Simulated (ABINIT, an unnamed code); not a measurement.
# Ca2H6Ru (Fm-3m): one start, several treatments of the self-energy, part 2 of 2

Aim: compare treatments of exchange, screening and correlation for the gap of Ca2H6Ru (Fm-3m).

ABINIT 10.8.3; LDA and many-body steps on it, plane waves. Known limits of the many-body steps: not at the basis limit; no spin polarisation; d states lean on the start; no spin-orbit coupling; coarse k mesh.

So far. Step 5 (G0W0, Hybertsen-Louie plasmon pole): Against G0W0 in ABINIT (2×2×2 mesh, 82 bands, screening to 114.3 eV, Godby-Needs plasmon pole), the gap moves by +0.300 eV. Step 6 (G0W0, Engel-Farid plasmon pole): Against G0W0 in ABINIT (2×2×2 mesh, 82 bands, screening to 114.3 eV, Godby-Needs plasmon pole), the gap moves by +0.034 eV.

### Step 7. One-shot COHSEX

This step: one-shot COHSEX on LDA, plane waves, norm-conserving pseudopotentials.

Contents of run.abi:

```
acell 3*1.0 Angstrom
rprim 
  -0.000000000000 3.596686060000 3.596686060000
  3.596686060000 -0.000000000000 3.596686060000
  3.596686060000 3.596686060000 -0.000000000000
ntypat 3
znucl 20 1 44
natom 9
typat 1 1 2 2 2 2 2 2 3
xred 
  0.750000000000 0.750000000000 0.750000000000
  0.250000000000 0.250000000000 0.250000000000
  0.762900690000 0.762900690000 0.237099310000
  0.237099310000 0.762900690000 0.237099310000
  0.762900690000 0.237099310000 0.237099310000
  0.237099310000 0.237099310000 0.762900690000
  0.762900690000 0.237099310000 0.762900690000
  0.237099310000 0.762900690000 0.762900690000
  0.000000000000 0.000000000000 0.000000000000
pp_dirpath "pseudos"
pseudos "Ca.upf, H.upf, Ru.upf"
ecut 40
ngkpt 2 2 2
nshiftk 1
shiftk 0 0 0
kptopt 1
chksymbreak 0
istwfk *1
occopt 1
irdwfk 1
optdriver 4
nband 82
gwcalctyp 7
ecutsigx 40
symsigma 1
nkptgw 2
kptgw 
  0.5000000000 0.5000000000 0.0000000000
  0.0000000000 0.0000000000 0.0000000000
bdgw 
  20 23
  19 23
ecuteps 4.2
irdscr 1
indata_prefix "in"
outdata_prefix "out"
tmpdata_prefix "tmp"
```

Command:

```sh
$ OMP_NUM_THREADS=1 mpirun -n 4 abinit run.abi > log
```

Numbers of over 12 decimals in the logs are rounded to 6 here.

The program printed:

```text
.Version 10.8.3 of ABINIT. v10.8.2 released Aug 2026.

 Symmetries : space group Fm -3 m (#225); Bravais cF (face-center cubic)
[... echo of the input left out ...]
== DATASET  1 ==================================================================
-   mpi_nproc: 4, omp_nthreads: 1 (-1 if OMP is not activated)

--- !DatasetInfo
iteration_state: {dtset: 1, }
dimensions: {natom: 9, nkpt: 3, mband: 82, nsppol: 1, nspinor: 1, nspden: 1, mpw: 7640, }
cutoff_energies: {ecut:  40.0, pawecutdg:  -1.0, }
[...]
Band     E0 <VxcDFT>   SigX SigC(E0)      Z dSigC/dE  Sig(E)    E-E0       E
[...]
22   8.367 -15.564  -8.951  -5.788   1.000   0.000 -14.739   0.825   9.192
       23   8.367 -15.564  -8.951  -5.788   1.000   0.000 -14.739   0.825   9.192

== END DATASET(S) ==============================================================
================================================================================

 -outvars: echo values of variables after computation  --------
           etotal      0.0000000000E+00
            nband          82
             nkpt           3
          spgroup         225
 [... the other variables as echoed above ...]

 Calculation completed.
```

Numbers from this step:

```yaml
quasiparticle_gap_on_the_points_computed: 4.189 eV
starting_gap_on_the_mesh: 2.299 eV
k_of_the_valence_top: 0.5, 0.5, 0
k_of_the_conduction_bottom: 0.5, 0.5, 0
least_direct_quasiparticle_gap_on_the_computed_points: 4.189 eV
```

Against G0W0 in ABINIT (2×2×2 mesh, 82 bands, screening to 114.3 eV, Godby-Needs plasmon pole), the gap moves by +0.657 eV.

### Step 8. One-shot Hartree-Fock

This step: one-shot Hartree-Fock on LDA, plane waves, norm-conserving pseudopotentials.

Edit run.abi of step 7 so:

```diff
@@ -31,4 +31,4 @@
 optdriver 4
-nband 82
-gwcalctyp 7
+nband 25
+gwcalctyp 5
 ecutsigx 40
@@ -42,4 +42,4 @@
   19 23
-ecuteps 4.2
-irdscr 1
+ixc_sigma 40
+fftgw 31
 indata_prefix "in"
```

The program printed:

```text
.Version 10.8.3 of ABINIT. v10.8.2 released Aug 2026.

 Symmetries : space group Fm -3 m (#225); Bravais cF (face-center cubic)
[... echo of the input left out ...]
== DATASET  1 ==================================================================
-   mpi_nproc: 4, omp_nthreads: 1 (-1 if OMP is not activated)

--- !DatasetInfo
iteration_state: {dtset: 1, }
dimensions: {natom: 9, nkpt: 3, mband: 25, nsppol: 1, nspinor: 1, nspden: 1, mpw: 7640, }
cutoff_energies: {ecut:  40.0, pawecutdg:  -1.0, }
[...]
Band     E0 <VxcDFT>   SigX SigC(E0)      Z dSigC/dE  Sig(E)    E-E0       E
[...]
22   8.367 -15.564  -8.951   0.000   1.000   0.000  -8.951   6.613  14.979
       23   8.367 -15.564  -8.951   0.000   1.000   0.000  -8.951   6.613  14.979

== END DATASET(S) ==============================================================
================================================================================

 -outvars: echo values of variables after computation  --------
           etotal      0.0000000000E+00
            nband          25
             nkpt           3
          spgroup         225
 [... the other variables as echoed above ...]

 Calculation completed.
```

This step gave:

```yaml
quasiparticle_gap_on_the_points_computed: 10.63 eV
starting_gap_on_the_mesh: 2.299 eV
k_of_the_valence_top: 0.5, 0.5, 0
k_of_the_conduction_bottom: 0.5, 0.5, 0
least_direct_quasiparticle_gap_on_the_computed_points: 10.63 eV
```

Against G0W0 in ABINIT (2×2×2 mesh, 82 bands, screening to 114.3 eV, Godby-Needs plasmon pole), the gap moves by +7.102 eV.

### Step 9. Screening, 2×2×2 mesh, 82 bands, screening to 114.3 eV

This step: RPA screening on LDA, plane waves, norm-conserving pseudopotentials.

Edit run.abi of step 8 so:

```diff
@@ -30,16 +30,14 @@
 irdwfk 1
-optdriver 4
-nband 25
-gwcalctyp 5
-ecutsigx 40
-symsigma 1
-nkptgw 2
-kptgw 
-  0.5000000000 0.5000000000 0.0000000000
-  0.0000000000 0.0000000000 0.0000000000
-bdgw 
-  20 23
-  19 23
-ixc_sigma 40
-fftgw 31
+optdriver 3
+nband 82
+ecuteps 4.2
+inclvkb 2
+awtr 1
+symchi 1
+gwcalctyp 2
+nfreqre 16
+freqremax 40 eV
+nfreqim 8
+spmeth 1
+nomegasf 120
 indata_prefix "in"
```

The program printed:

```text
.Version 10.8.3 of ABINIT. v10.8.2 released Aug 2026.

 Symmetries : space group Fm -3 m (#225); Bravais cF (face-center cubic)
[... echo of the input left out ...]
== DATASET  1 ==================================================================
-   mpi_nproc: 4, omp_nthreads: 1 (-1 if OMP is not activated)

--- !DatasetInfo
iteration_state: {dtset: 1, }
dimensions: {natom: 9, nkpt: 3, mband: 82, nsppol: 1, nspinor: 1, nspden: 1, mpw: 7640, }
cutoff_energies: {ecut:  40.0, pawecutdg:  -1.0, }
electrons: {nelect:   4.20000000E+01, charge:   0.00000000E+00, occopt:   1.00000000E+00, tsmear:   1.00000000E-02, }

 SCREENING: Calculation of the susceptibility and dielectric matrices

 Based on a program developped by R.W. Godby, V. Olevano, G. Onida, and L. Reining.
 Incorporated in ABINIT by V. Olevano, G.-M. Rignanese, and M. Torrent.
.Using double precision arithmetic ; gwpc =  8

[... cell and pseudopotentials left out ...]
--------------------------------------------------------------------------------

 ==== K-mesh for the wavefunctions ====
 Number of points in the irreducible wedge :     3
[... list of points left out ...]
 Together with 48 symmetry operations and time-reversal symmetry
 yields     8 points in the full Brillouin Zone.

 ==== Q-mesh for the screening function ====
 Number of points in the irreducible wedge :     3
[... list of points left out ...]
 Together with 48 symmetry operations and time-reversal symmetry
 yields     8 points in the full Brillouin Zone.

 setmesh: FFT mesh size selected  =    36x   36x   36
          total number of points  =        46656

 vcoul_init : cutoff-mode = AUXILIARY_FUNCTION
 q-points for optical limit:   1
     1)      0.000010    0.000020    0.000030

- screening: taking advantage of time-reversal symmetry
- Maximum band index for partially occupied states nbvw = 21
- Remaining bands to be divided among processors   nbcw = 61
- Number of bands treated by each node ~15

 Number of electrons calculated from density =   42.0000; Expected =   42.0000
 average of density, n =  0.066883
 r_s =    1.5283
 omega_plasma =   24.9467 [eV]

 calculating chi0 at frequencies [eV] :
  1    0.000000E+00    0.000000E+00
  2    2.666667E+00    0.000000E+00
  3    5.333333E+00    0.000000E+00
[...]
23    0.000000E+00    6.353491E+01
 24    0.000000E+00    8.945784E+01

--------------------------------------------------------------------------------
  q-point number  1        q = ( 0.000000, 0.000000, 0.000000) [r.l.u.]
--------------------------------------------------------------------------------
[... chi0 elements left out ...]
  [... further frequencies ...]

 No. of calculated frequencies >  15, stop printing
 For q-point:  0.000010 0.000020 0.000030
  dielectric constant =   5.1291
  dielectric constant without local fields =   6.1506

  Average fulfillment of the sum rule on Im[epsilon] for q-point    1 :     50.73  [%]
[... wings left out ...]
  q-point number  2        q = ( 0.500000, 0.000000, 0.000000) [r.l.u.]
--------------------------------------------------------------------------------
[... chi0 elements left out ...]
  [... further frequencies ...]

 No. of calculated frequencies >  15, stop printing
  Average fulfillment of the sum rule on Im[epsilon] for q-point    2 :     58.46  [%]

 [... 1 further q-points ...]
```

Numbers from this step:

| Quantity | Value |
| --- | --- |
| ε∞ with local fields, on this mesh, along the program's q direction | 5.129 |
| the same without local fields | 6.151 |
| plasma frequency | 24.95 eV |
| plane waves in the screening matrix | 259 |

### Step 10. G0W0, contour deformation

This step: G0W0 on LDA, plane waves, norm-conserving pseudopotentials.

Edit run.abi of step 9 so:

```diff
@@ -30,14 +30,16 @@
 irdwfk 1
-optdriver 3
+optdriver 4
 nband 82
+gwcalctyp 2
+ecutsigx 40
+symsigma 1
+nkptgw 2
+kptgw 
+  0.5000000000 0.5000000000 0.0000000000
+  0.0000000000 0.0000000000 0.0000000000
+bdgw 
+  20 23
+  19 23
 ecuteps 4.2
-inclvkb 2
-awtr 1
-symchi 1
-gwcalctyp 2
-nfreqre 16
-freqremax 40 eV
-nfreqim 8
-spmeth 1
-nomegasf 120
+irdscr 1
 indata_prefix "in"
```

The program printed:

```text
.Version 10.8.3 of ABINIT. v10.8.2 released Aug 2026.

 Symmetries : space group Fm -3 m (#225); Bravais cF (face-center cubic)
[... echo of the input left out ...]
== DATASET  1 ==================================================================
-   mpi_nproc: 4, omp_nthreads: 1 (-1 if OMP is not activated)

--- !DatasetInfo
iteration_state: {dtset: 1, }
dimensions: {natom: 9, nkpt: 3, mband: 82, nsppol: 1, nspinor: 1, nspden: 1, mpw: 7640, }
cutoff_energies: {ecut:  40.0, pawecutdg:  -1.0, }
[...]
Band     E0 <VxcDFT>   SigX SigC(E0)      Z dSigC/dE  Sig(E)    E-E0       E
[...]
23   8.367 -15.564  -8.951  -3.722   0.775  -0.291 -13.325   2.240  10.606
       23   0.000   0.000   0.000   0.003   0.000   0.000   0.002   0.002   0.002

== END DATASET(S) ==============================================================
================================================================================

 -outvars: echo values of variables after computation  --------
           etotal      0.0000000000E+00
            nband          82
             nkpt           3
          spgroup         225
 [... the other variables as echoed above ...]

 Calculation completed.
```

Numbers from this step:

```yaml
g0w0_gap_on_the_points_computed: 3.497 eV
starting_gap_on_the_mesh: 2.299 eV
k_of_the_valence_top: 0.5, 0.5, 0
k_of_the_conduction_bottom: 0.5, 0.5, 0
least_direct_g0w0_gap_on_the_computed_points: 3.497 eV
```

Against G0W0 in ABINIT (2×2×2 mesh, 82 bands, screening to 114.3 eV, Godby-Needs plasmon pole), the gap moves by −0.035 eV.

### Step 11. Side by side

```csv
run,mesh,bands,screening cutoff (eV),DFT gap (eV),gap on the mesh (eV),direct (eV),ε∞ used
"G0W0, Godby-Needs plasmon pole",2×2×2,82,114.3,2.299,3.532,3.532,5.10
"G0W0, Hybertsen-Louie plasmon pole",2×2×2,82,114.3,2.299,3.832,3.832,5.10
"G0W0, Engel-Farid plasmon pole",2×2×2,82,114.3,2.299,3.566,3.566,5.10
one-shot COHSEX,2×2×2,82,114.3,2.299,4.189,4.189,5.10
one-shot Hartree-Fock,2×2×2,-,-,2.299,10.634,10.634,-
"G0W0, contour deformation",2×2×2,82,114.3,2.299,3.497,3.497,5.13
```

### Step 12. Results

| Property | Result |
| --- | --- |
| G0W0, Godby-Needs plasmon pole | 3.532 eV |
| G0W0, Hybertsen-Louie plasmon pole | 3.832 eV |
| G0W0, Engel-Farid plasmon pole | 3.566 eV |
| one-shot COHSEX | 4.189 eV |
| one-shot Hartree-Fock | 10.634 eV |
| G0W0, contour deformation | 3.497 eV |
| known limits | not at the basis limit; no spin polarisation; d states lean on the start; no spin-orbit coupling; coarse k mesh |

**Reading.** G0W0, Hybertsen-Louie plasmon pole: +0.300 eV against G0W0, Godby-Needs plasmon pole. G0W0, Engel-Farid plasmon pole: +0.034 eV against G0W0, Godby-Needs plasmon pole. One-shot COHSEX: +0.657 eV against G0W0, Godby-Needs plasmon pole. One-shot Hartree-Fock: +7.102 eV against G0W0, Godby-Needs plasmon pole. G0W0, contour deformation: −0.035 eV against G0W0, Godby-Needs plasmon pole. Bare exchange alone opens the gap to 10.63 eV; against G0W0, correlation takes back 7.10 eV. Static COHSEX lies above G0W0: it lacks the factor Z and overstates the Coulomb hole of the filled states. Bands and cutoff are finite, so the gap is not at the basis limit. The miss can reach some tenths of an eV and take either sign; the mesh is an error of its own. In the G0W0 runs levels were corrected at 2 k points alone, so a gap called «on the mesh» is the least over those, and an edge elsewhere would be missed. The 2×2×2 mesh is coarse for this cell, which bears on the long-range parts of exchange and screening. The runs have no spin polarisation. For a closed low-spin shell that is the natural state; where a d or f shell is open it is a constraint, and the gap is then not the crystal's own. With d states at the gap, one-shot GW leans hard on its start. The many-body steps are scalar-relativistic: spin-orbit coupling is not in them.

[Paths, hosts, dates, memory and timing lines, banners, echoed tables and standing remarks are left out of the program output.]

[Logs are printed without paths, hosts, clocks, repeated set-up lines and the standing remarks that a program may print on its own settings, such as how far it seeks lower states.]

[Runs of the session that timed out or met a known fault of the program may be left out.]

[Hosts, paths, dates, database ids (printed as entryN), source tags and the programs' standing remarks are cut or masked in the printed files.]

[G0W0 gaps are taken among the corrected bands and points alone; a level outside them can change the order at an edge.]

[Where the unnamed code stands beside ABINIT at settings called matched, ABINIT's density can come from a denser mesh and the files from another edition; pairs whose starting gaps differed by over 0.03 eV were left out, so agreement reads better than it is.]
